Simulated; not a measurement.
# From HSE06 to G0W0: HfSiO4 (Hafnon)

Wanted: the gap of HfSiO4 (Hafnon) with a many-body correction, and the time that it takes.

Method: HSE06, then G0W0 on it, plane waves, PAW, in the unnamed code.

## (1) The starting structure

The structure is tetragonal, space group I4_1/amd (No. 141). The conventional cell has a = 6.572 Å, b = 6.572 Å, c = 5.963 Å, α = 90.00°, β = 90.00°, γ = 90.00°. Nearest to Hf lie 8 O at 2.11 to 2.26 Å. Nearest to Si lie 4 O at 1.62 Å. O has 1 Si at 1.62 Å and 2 Hf at 2.11 to 2.26 Å nearest. Farther neighbours and most contacts between anions are not listed.

Coordinates:

```cif
data_structure
_symmetry_space_group_name_H-M 'P 1'
_symmetry_Int_Tables_number 1
_cell_length_a 5.5217
_cell_length_b 5.5217
_cell_length_c 5.5217
_cell_angle_alpha 106.953
_cell_angle_beta 106.953
_cell_angle_gamma 114.635
_cell_volume 128.80
loop_
_atom_site_label
_atom_site_type_symbol
_atom_site_fract_x
_atom_site_fract_y
_atom_site_fract_z
_atom_site_occupancy
Hf1 Hf 0.75000 0.25000 0.50000 1
Hf2 Hf 0.00000 0.00000 0.00000 1
Si3 Si 0.25000 0.75000 0.50000 1
Si4 Si 0.50000 0.50000 0.00000 1
O5 O 0.13530 0.31980 0.81550 1
O6 O 0.06980 0.75430 0.68450 1
O7 O 0.50430 0.31980 0.18450 1
O8 O 0.06980 0.38530 0.31550 1
O9 O 0.61470 0.93020 0.68450 1
O10 O 0.68020 0.86470 0.18450 1
O11 O 0.24570 0.93020 0.31550 1
O12 O 0.68020 0.49570 0.81550 1
```

The cell and positions come from the Crystallography Open Database and are kept as given unless a step says otherwise. Spin-orbit coupling is left out unless a step names it.

The logs state that the PAW files were generated under PBE.

## (2) The starting point: HSE06

HSE06 mixes in a quarter of exact exchange at short range.

This step: DFT, HSE06, plane waves, PAW; PAW set soft_1.

The input, input.yaml:

```yaml
crystal:
  lattice:
    - [-3.28625, 3.28625, 2.9816]
    - [3.28625, -3.28625, 2.9816]
    - [3.28625, 3.28625, -2.9816]
  atoms:
    - { symbol: Hf, position: [0.75, 0.25, 0.5] }
    - { symbol: Hf, position: [0.0, 0.0, 0.0] }
    - { symbol: Si, position: [0.25, 0.75, 0.5] }
    - { symbol: Si, position: [0.5, 0.5, 0.0] }
    - { symbol: O, position: [0.1353, 0.3198, 0.8155] }
    - { symbol: O, position: [0.0698, 0.7543, 0.6845] }
    - { symbol: O, position: [0.5043, 0.3198, 0.1845] }
    - { symbol: O, position: [0.0698, 0.3853, 0.3155] }
    - { symbol: O, position: [0.6147, 0.9302, 0.6845] }
    - { symbol: O, position: [0.6802, 0.8647, 0.1845] }
    - { symbol: O, position: [0.2457, 0.9302, 0.3155] }
    - { symbol: O, position: [0.6802, 0.4957, 0.8155] }
kpoints:
  mp_grid: { grid: [4, 4, 4] }
  band_path:
    path:
      - [0.0, 0.0, 0.0]
      - [0.0, 0.0, 0.5]
      - [-0.5, 0.5, 0.5]
      - [0.4557963, 0.4557963, -0.4557963]
      - [-0.4557963, 0.5442037, 0.4557963]
      - [0.25, 0.25, 0.25]
      - [0.0, 0.5, 0.0]
      - [0.04557963, 0.04557963, -0.04557963]
      - [0.2, 0.3, 0.2]
      - [0.1666666667, 0.1666666667, 0.1666666667]
    npoints: 1
hamiltonian:
  xc: hse06
  pseudopotentials: { kind: paw, paw: { folder: soft_1 } }
scf:
  occupations: { method: fixed }
  n_extra_bands: 8
output:
  eigenvalues: true
```

Run with:

```bash
$ dft run input.yaml --threads 4 --pin off --max-ram 138240MiB --backend cuda --events-out ev --progress --plain --runs-dir out --devices 1 --max-vram 26GiB
```

Numbers of over 12 decimals in the logs are rounded to 6 here.

The program printed:

```text
scf.n_extra_bands = 8 over 54 filled bands (N_el = 108.0): the run solves 62 bands
GPUs: using 1 of 1 available (devices: 1).
Engine: dft, x86_64-unknown-linux-gnu
Pseudopotentials: kind: paw
Pseudopotential: Hf, paw, valence charge 26, recommended cutoff 420 eV (normal), soft_1/Hf.paw
Pseudopotential: Si, paw, valence charge 4, recommended cutoff 420 eV (normal), soft_1/Si.paw
Pseudopotential: O, paw, valence charge 6, recommended cutoff 420 eV (normal), soft_1/O.paw
Functional definition: HSE06
  parameter a = 0.25
  parameter omega = 0.11/bohr
  exchange = pbe_x - a*pbe_x_sr(omega) + a*exact_x_sr(omega)
  correlation = pbe_c
davidson cushion auto → on  (no smearing: the cushion is to keep the highest requested band from converging to the state above it; pin scf.eigensolver.cushion to override)
device memory: the entry about to start is reckoned to put 4.1 GiB on a device that reports 62.8 GiB free (of which the cap on the GPU budget leaves the run 26.0 GiB)
GPU FFT provider: cuFFT
GPU libraries: cuBLAS 13.8.2, cuFFT 12.4.0, cuSOLVER 12.3.4
Crystal: 12 atoms, lattice volume = 128.798 Å³
Basis set: ecut = 420 eV, 2513 PW (Γ)
Bands: 62, of which v1, the nominal top of the filled ones, is band 54 counted from 1 (53 counted from 0)
Symmetry: 16 space group operations
Space group: I41/amd (ITA 141), of the structure as read, at distance tolerance 5.1e-5 Å
k-points: 13 of 64
Non-local potential: Hf, projectors of the file, l = 0: 3, l = 1: 2, l = 2: 2, l = 3: 3
Non-local potential: Si, projectors of the file, l = 0: 2, l = 1: 2, l = 2: 1
Non-local potential: O, projectors of the file, l = 0: 2, l = 1: 2, l = 2: 1
PAW form: soft (Blöchl's): semilocal exchange-correlation on the pseudo side does not see the compensation charge
PAW frozen core: Hf, regenerated for the run's functional, and the local potential with it (the file was generated under x = pbe(κ = 0.804, μ = 0.219515), c = pbe(β = 0.066725))
PAW frozen core: Si, regenerated for the run's functional, and the local potential with it (the file was generated under x = pbe(κ = 0.804, μ = 0.219515), c = pbe(β = 0.066725))
PAW frozen core: O, regenerated for the run's functional, and the local potential with it (the file was generated under x = pbe(κ = 0.804, μ = 0.219515), c = pbe(β = 0.066725))
PAW one-centre angular grid: Hf, 590 points (default); XC on 64 Gauss nodes
PAW one-centre angular grid: Si, 110 points (default); XC on 64 Gauss nodes
PAW one-centre angular grid: O, 110 points (default); XC on 96 Gauss nodes
Initial density: superposition of atomic densities (chi_scale 0.1, normalization cell, long waves kept (reshape's long-wave potential 0.03 eV rms))
Initial wavefunctions: pseudopotential atomic-orbital guess
GPU buffer pool allocated for 64000 grid points (all kernels)
GPU transforms: local potential and band sums: pruned to the plane-wave sphere, on 40×40×40
Functional: x = pbe(κ = 0.804, μ = 0.219515), c = pbe(β = 0.066725), warm-up for x = pbe(κ = 0.804, μ = 0.219515) + 0.25 (exact − pbe) at short range (hse, ω = 0.207870 Å⁻¹), c = pbe(β = 0.066725); HSE06 as pw.x's `hse` composes it (authors' and Libxc's form: `xc: wpbeh`)
SCF iter   1: F=—  HF=-37280.813507 eV  |F-HF|=—  |Δ(HF+E_count)|=         —  Δρ=1.11e-1  dr2=2.34e1  ethr=1.00e-1  ⟨swp⟩=4.0  Hψ=2596  notcnv=0
preconditioner: auto → none  [insulator: Δε(μ)=3.436 eV  Ē_g=14.901 eV  n_scr=42 (ndim 8)  ℏωp=31.4 eV  f_vac=0.000]
SCF iter   2: F=—  HF=-37274.449912 eV  |F-HF|=—  |Δ(HF+E_count)|=    6.36e0  Δρ=4.28e-2  dr2=3.76e0  ethr=2.17e-2  ⟨swp⟩=4.3  Hψ=2348  notcnv=0
iter 3 solved again at ethr=2.80e-4 eV; its pass at ethr=3.48e-3 eV (dr2=3.03e-1 eV) is discarded
SCF iter   3: F=—  HF=-37273.311943 eV  |F-HF|=—  |Δ(HF+E_count)|=    1.14e0  Δρ=2.46e-2  dr2=3.09e-1  ethr=2.80e-4  ⟨swp⟩=2.8  Hψ=4152  notcnv=0
SCF iter   4: F=—  HF=-37273.354561 eV  |F-HF|=—  |Δ(HF+E_count)|=   4.26e-2  Δρ=8.69e-3  dr2=6.02e-2  ethr=2.80e-4  ⟨swp⟩=3.0  Hψ=2009  notcnv=0
SCF iter   5: F=—  HF=-37273.380586 eV  |F-HF|=—  |Δ(HF+E_count)|=   2.60e-2  Δρ=3.99e-3  dr2=8.11e-3  ethr=5.58e-5  ⟨swp⟩=3.0  Hψ=2246  notcnv=0
SCF iter   6: F=-37273.382323 eV  HF=-37273.382393 eV  |F-HF|=7.08e-5  |Δ(HF+E_count)|=   1.81e-3  Δρ=6.32e-4  dr2=3.84e-4  ethr=7.51e-6  ⟨swp⟩=3.0  Hψ=2116  notcnv=0
SCF 1 stopped early in 6 iterations: F = -37273.382323 eV  dr2 = 3.84e-4
  greatest PAW one-centre occupation: 0.999 electrons in one spin orbital (limit 2), on the Hf atom at site 1 (counted from 0), in its partial waves of l = 0
device memory: the entry about to start is reckoned to put 4.7 GiB (of the 4.7 GiB reckoned in all, the device holds 0.1 GiB already) on a device that reports 62.7 GiB free (of which the cap on the GPU budget leaves the run 26.0 GiB)
GPU FFT provider: cuFFT
GPU libraries: cuBLAS 13.8.2, cuFFT 12.4.0, cuSOLVER 12.3.4
Initial density: handed on by an earlier stage of this run
Initial wavefunctions: those handed on with the density
GPU buffer pool allocated for 64000 grid points (all kernels)
GPU transforms: local potential and band sums: pruned to the plane-wave sphere, on 40×40×40
Functional: x = pbe(κ = 0.804, μ = 0.219515) + 0.25 (exact − pbe) at short range (hse, ω = 0.207870 Å⁻¹), c = pbe(β = 0.066725); HSE06 as pw.x's `hse` composes it (authors' and Libxc's form: `xc: wpbeh`)
Exchange kernel: α = 0.2500, screened, ω = 0.2079 Å⁻¹, Wigner–Seitz truncation, v(0) = 1046.2295 eV·Å³, q-mesh 4×4×4, nearest image of the exchange supercell L = 22.09 Å, pair-density grid 24×24×24, without the augmentation charges, whose exchange is taken in its separable form by FFT convolution over the k-point mesh (sized by the pseudopotential files, 32×32×32 at the most), smooth part of the exact exchange by density-matrix convolution in up to 3.94 GiB of GPU memory as planned if the GPU has room (build and FFT work areas not counted)
Frozen-core exchange: fock
SCF iter   1: F=—  HF=-37274.579086 eV  |F-HF|=—  |Δ(HF+E_count)|=         —  Δρ=9.84e-3  dr2=1.27e-1  ethr=3.55e-6  ⟨swp⟩=6.9  Hψ=4084  notcnv=0
preconditioner: auto → none  [insulator: Δε(μ)=7.461 eV  Ē_g=20.154 eV  n_scr=42 (ndim 8)  ℏωp=33.4 eV  f_vac=0.046]
SCF iter   2: F=—  HF=-37274.458357 eV  |F-HF|=—  |Δ(HF+E_count)|=   1.21e-1  Δρ=6.26e-3  dr2=3.02e-2  ethr=3.55e-6  ⟨swp⟩=4.1  Hψ=3232  notcnv=0
SCF iter   3: F=—  HF=-37274.451175 eV  |F-HF|=—  |Δ(HF+E_count)|=   7.18e-3  Δρ=2.02e-3  dr2=7.53e-3  ethr=3.55e-6  ⟨swp⟩=4.0  Hψ=2802  notcnv=0
SCF iter   4: F=—  HF=-37274.498481 eV  |F-HF|=—  |Δ(HF+E_count)|=   4.73e-2  Δρ=1.23e-3  dr2=2.27e-3  ethr=2.75e-6  ⟨swp⟩=4.0  Hψ=2860  notcnv=0
SCF iter   5: F=—  HF=-37274.497269 eV  |F-HF|=—  |Δ(HF+E_count)|=   1.21e-3  Δρ=2.98e-4  dr2=1.20e-4  ethr=2.02e-6  ⟨swp⟩=3.1  Hψ=2363  notcnv=0
SCF iter   6: F=-37274.497823 eV  HF=-37274.497833 eV  |F-HF|=9.19e-6  |Δ(HF+E_count)|=   5.64e-4  Δρ=1.59e-4  dr2=2.29e-5  ethr=6.84e-8  ⟨swp⟩=3.9  Hψ=2529  notcnv=0
SCF 2 stopped early in 6 iterations: F = -37274.497823 eV  dr2 = 2.29e-5
  greatest PAW one-centre occupation: 1.002 electrons in one spin orbital (limit 2), on the Hf atom at site 1 (counted from 0), in its partial waves of l = 0
hybrid outer 1: dexx = +5.245e-2 eV, tail = 2.16e-3 eV
GPU FFT provider: cuFFT
GPU libraries: cuBLAS 13.8.2, cuFFT 12.4.0, cuSOLVER 12.3.4
GPU buffer pool allocated for 64000 grid points (all kernels)
GPU transforms: local potential and band sums: pruned to the plane-wave sphere, on 40×40×40
Exchange kernel: α = 0.2500, screened, ω = 0.2079 Å⁻¹, Wigner–Seitz truncation, v(0) = 1046.2295 eV·Å³, q-mesh 4×4×4, nearest image of the exchange supercell L = 22.09 Å, pair-density grid 24×24×24, without the augmentation charges, whose exchange is taken in its separable form by FFT convolution over the k-point mesh (sized by the pseudopotential files, 32×32×32 at the most), smooth part of the exact exchange by density-matrix convolution in up to 3.94 GiB of GPU memory as planned if the GPU has room (build and FFT work areas not counted)
Frozen-core exchange: fock
SCF iter   1: F=—  HF=-37274.496638 eV  |F-HF|=—  |Δ(HF+E_count)|=         —  Δρ=6.35e-5  dr2=5.98e-6  ethr=9.99e-6  ⟨swp⟩=2.0  Hψ=1781  notcnv=0
preconditioner: auto → none  [insulator: Δε(μ)=7.285 eV  Ē_g=19.948 eV  n_scr=42 (ndim 8)  ℏωp=33.4 eV  f_vac=0.054]
SCF iter   2: F=—  HF=-37274.496652 eV  |F-HF|=—  |Δ(HF+E_count)|=   1.39e-5  Δρ=2.68e-5  dr2=1.00e-6  ethr=4.99e-9  ⟨swp⟩=4.2  Hψ=3144  notcnv=0
SCF iter   3: F=—  HF=-37274.496651 eV  |F-HF|=—  |Δ(HF+E_count)|=   5.92e-8  Δρ=1.28e-5  dr2=1.25e-7  ethr=6.67e-10  ⟨swp⟩=3.0  Hψ=2108  notcnv=0
iter 4 solved again at ethr=2.00e-12 eV; its pass at ethr=7.03e-11 eV (dr2=2.16e-9 eV) is discarded
SCF iter   4: F=-37274.496651 eV  HF=-37274.496651 eV  |F-HF|=1.20e-9  |Δ(HF+E_count)|=   4.31e-8  Δρ=1.65e-6  dr2=5.34e-8  ethr=2.00e-12  ⟨swp⟩=3.1  Hψ=4257  notcnv=0
SCF 3 converged in 4 iterations: F = -37274.496651 eV  dr2 = 5.34e-8
hybrid outer 2: dexx = +4.428e-6 eV, tail = 3.18e-7 eV, Δε = 9.99e-3 eV (about 4.06e-4 eV left of the loop's levels)
the search or the solves at the SCF's close seem to have found levels that the self-consistency loop had missed (the run counts 1). By its estimate they hold under 1e-12 electrons; where the run keeps them, the occupations were computed again with them
device memory: the entry about to start is reckoned to put 1.2 GiB on a device that reports 73.6 GiB free (of which the cap on the GPU budget leaves the run 26.0 GiB)
NSCF: frozen V_eff on 10 k-points
hybrid SCF converged: 2 outer / 10 inner (+6 warm-up), last move |dexx| = 4.43e-6 eV, tail = 3.18e-7 eV
Stability not checked: this state was not tested for a lower state beside it, because the functional holds exact exchange (a hybrid, or Hartree-Fock), whose exchange loop this test does not read (fock_operator; see scf.lower_state_search)
Free energy (F): -37274.496651 eV
Frozen-core exchange: fock
Harris-Foulkes:  -37274.496651 eV  (|F-HF|=1.20e-9)
Internal energy: -37274.496651 eV  (E = F + TS)
E sigma→0 (E₀):  -37274.496651 eV
Fermi energy:    8.208108 eV
--- Per-component energies (eV) ---
  E_band       = -535.876688
  E_kinetic    = 2265.809568
  E_local      = -18401.292679  (includes V_loc(G=0)·N_el)
  E_nonlocal   = 552.975025
  E_hartree    = 8545.546228
  E_xc         = -975.157089
  E_vxc        = -1064.693864  (∫ρ·V_xc dr)
  E_exx        = -401.548671  (= α·E_x^exact, valence–valence)
  E_paw        = -17551.396792  (= ΣΔE_a)
  E_vpaw       = -176.677009  (= ΣTr[D̂ρ^β])
  E_aug_tail   = 0.006455  (compensation charges beyond the density's cutoff)
  E_ewald      = -11311.411650
  E_core_change = 1.972953  (= ΣΔE_core)
  E_smearing   = -0.000000  (= −TS)
  E_closure    = -0.000000  (closes the sum)
  Σ components = -37274.496651   (vs F -37274.496651, Δ=0.00e0)
--- Band table (eV; the first three rows and the last of 13) ---
  k-point 0: bands = [... 50 lower, 7.6151, 7.6601, 7.6601, 8.2081, 15.9426, 16.1919, 16.2892, 16.3583, ... 4 higher]
  k-point 1: bands = [... 50 lower, 7.3642, 7.5206, 7.6170, 7.9495, 15.7211, 15.7445, 16.2611, 16.3378, ... 4 higher]
  k-point 2: bands = [... 50 lower, 7.2617, 7.2617, 7.5901, 7.5901, 15.4999, 15.4999, 16.6454, 16.6454, ... 4 higher]
  k-point 12: bands = [... 50 lower, 7.0732, 7.0732, 7.3373, 7.3373, 16.3924, 16.3924, 16.7654, 16.7654, ... 4 higher]
```

Run time: 31 s. Hardware: 1 × NVIDIA H100 80GB HBM3 (shared by 3 runs) with 4 threads of AMD EPYC 7R13 (Zen 3), shared host; peak memory 1.5 GiB; 84 s of CPU time.

This step gave:

```
gap                     : 7.273 eV
valence top at          : k = (0.046, 0.046, -0.046)
conduction bottom at    : k = (0.200, 0.300, 0.200)
least direct gap        : 7.673 eV
exact-exchange fraction : 0.25
```

Over mesh and listed points the gap is 7.273 eV, from k = (0.046, 0.046, -0.046) to k = (0.200, 0.300, 0.200). The least direct gap found is 7.673 eV, at k = (0.167, 0.167, 0.167). On the 4×4×4 mesh alone the same run gives 7.285 eV, so that mesh misses an edge of HSE06: 7.285 − 7.273 = +0.012 eV.

(Continued in part 2 of 2.)

[Paths, hosts, dates, memory and timing lines, banners, echoed tables and standing remarks are left out of the program output.]

[Logs are printed without paths, hosts, clocks, repeated set-up lines and the standing remarks that a program may print on its own settings, such as how far it seeks lower states.]

[Runs of the session that timed out or met a known fault of the program may be left out.]

[Cells called generated may have been cut or substituted from an entry of the Crystallography Open Database or the Materials Project.]

[Hosts, paths, dates, database ids (printed as entryN), source tags and the programs' standing remarks are cut or masked in the printed files.]

[Where an RPA ε∞ is given, it is that of the G0W0 mesh and is not shown converged in it. Names of k-points follow the symmetry that the program found, which can be lower than the space group named. Band edges on a path are those of the sampled points; other points can move an edge, and change direct to indirect where valleys lie close.]

[Hybrid gaps are those of their k-mesh and are not shown converged in it.]
